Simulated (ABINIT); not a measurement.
## KF (Carobbiite): shift of the fundamental gap against temperature, fitted and tested on a withheld row

System: KF (Carobbiite), 1 K and 1 F in the cell, space group Fm-3m. Cell as run: a = 3.647, b = 3.647, c = 3.647 Å, angles 60.0, 60.0, 60.0°, 2 atoms. From the study “KF (Carobbiite): electron–phonon self-energy of the band edges in ABINIT”.

Method: DFT LDA, scalar-relativistic, plane waves, PseudoDojo norm-conserving pseudopotentials (ABINIT 10.8.3). Settings shared by all rows: cutoff 42 Ha, 32×32×32 k-mesh, fixed occupations, 4×4×4 q-mesh, fine mesh 32×32×32, 18 bands, sternheimer 1, zcut 0.01 eV, froehlich correction on. The Fröhlich pole makes the plain sum converge as a + b/N at large N. The last two meshes, N = 24 and 32, extrapolate to a = -595 meV, against -599 meV with the analytic term on the densest mesh; coarser meshes do not yet follow the law. Without the analytic Fröhlich term at the zone centre the densest mesh gives -499 meV against -599 meV with it. The difference is the size of the analytic term on this mesh.

Non-adiabatic Allen-Heine-Cardona theory, fixed cell.

Results; the value marked ? is withheld:

| temperature (K) | shift of the fundamental gap (meV) |
| --- | --- |
| 0 | -599 |
| 100 | -622 |
| 200 | -722 |
| 300 | -860 |
| 400 | ? |
| 500 | -1166 |
| 600 | -1325 |
| 700 | -1486 |
| 800 | -1648 |

Fit the rows given and predict the shift of the fundamental gap at temperature = 400 K.

**Law.** In a one-oscillator model the gap shift follows the Bose–Einstein number n = 1/(exp(Θ/T) − 1). A scan over Θ on the fitted rows gives the least misfit at Θ = 350 K, and the rest is a straight line in n. In symbols, ΔE = c0 + c1 n, with shift of the fundamental gap in meV.

**Fit.** Least squares on 8 rows: the means are 0.78829 for n and -1053.5 for the value; the sums about the means are Sxx = 3.54198 and Sxy = -2033.04. So c1 = Sxy/Sxx = -573.98 and c0 = -1053.5 − c1 × 0.78829 = -601.03.

```csv
temperature (K),n,computed,fit,computed − fit
0,0,-599,-601.0,2.0
100,0.031138,-622,-618.9,-3.1
200,0.21032,-722,-721.7,-0.3
300,0.45223,-860,-860.6,0.6
500,0.98643,-1166,-1167.2,1.2
600,1.2626,-1325,-1325.7,0.7
700,1.5415,-1486,-1485.8,-0.2
800,1.8221,-1648,-1646.9,-1.1
```

An adiabatic single oscillator would have c0 = c1/2 = -287 meV; the fit has c0 = -601 meV. The two need not agree: several modes take part, and in a polar crystal a non-adiabatic part adds to the shift at all temperatures.

**Prediction.** At temperature = 400 K, n = 0.71486, so the law predicts -1011.3 meV. The computed value is -1010 meV, 1.3 above the prediction (0.1 % of it). The row lies between fitted rows, so this is an interpolation. The miss is about equal to the rms residual of the fit, 1.5.

Measured cost of this study's runs, whether or not they are used above (ABINIT, LDA, KF, 2 atoms, cutoff 42 Ha, q-mesh 4×4×4), all on 4 MPI ranks of Arm Neoverse V1, shared host:

| run | k-mesh | dense mesh | wall time |
| --- | --- | --- | --- |
| phonons and first-order potentials by linear response | 8×8×8 | – | 72 min |
| electron-phonon self-energy | 32×32×32 | 32×32×32 | 2.2 min |

Each time is that of one step. Some steps read the files of earlier runs, which need not all be listed here.

[Launcher and loader lines and one remark on files are left out of these logs.]

[Logs are printed without paths, hosts, clocks, repeated set-up lines and the standing remarks that a program may print on its own settings, such as how far it seeks lower states.]

[Hosts, paths, dates, database ids (printed as entryN), source tags and the programs' standing remarks are cut or masked in the printed files.]
